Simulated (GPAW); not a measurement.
Planning a run of GPAW 26.7.0 on Tellurium (P3_121, 3 atoms a cell). The input:

```python
import json
import numpy as np
from gpaw.mpi import world
from gpaw.hybrids.energy import non_self_consistent_energy
from gpaw.xc.rpa import RPACorrelation

exx = non_self_consistent_energy('full.gpw', 'EXX')
ecut = [170.998, 199.497, 227.997, 256.496, 284.996]
rpa = RPACorrelation('full.gpw', ecut=ecut, nfrequencies=12, skip_gamma=False, txt='rpa.txt')
res = {'exx_terms': exx, 'ec': rpa.calculate()}

if world.rank == 0:
    with open('result.json', 'w') as f:
        json.dump(res, f, default=lambda x: x.tolist())
```

The database entry behind the starting cell differs from later determinations by our own check (inner coordinate of an old entry), so it need not match the best structure at ambient conditions.

```sh
mpirun -n 8 gpaw python run.py
```

The stored states that it reads are on a 3×3×2 mesh. It takes space group P3_121 (No. 152, trigonal). The conventional cell has a = 4.570 Å, b = 4.570 Å, c = 6.078 Å, α = 90.00°, β = 90.00°, γ = 120.00°. Te has 2 Te at 2.94 Å nearest.

**Question.** Estimate wall time and host memory on 8 MPI ranks of Intel Xeon 6975P-C (Granite Rapids), shared host.

It took 7.7 min; on shared hardware allow 3.8 min to 15 min. Peak host memory was 6.4 GiB.

[Paths, hosts, dates, memory and timing lines, banners, echoed tables and standing remarks are left out of the program output.]

[Logs are printed without paths, hosts, clocks, repeated set-up lines and the standing remarks that a program may print on its own settings, such as how far it seeks lower states.]

[Runs of the session that timed out or met a known fault of the program may be left out.]

[Hosts, paths, dates, database ids (printed as entryN), source tags and the programs' standing remarks are cut or masked in the printed files.]
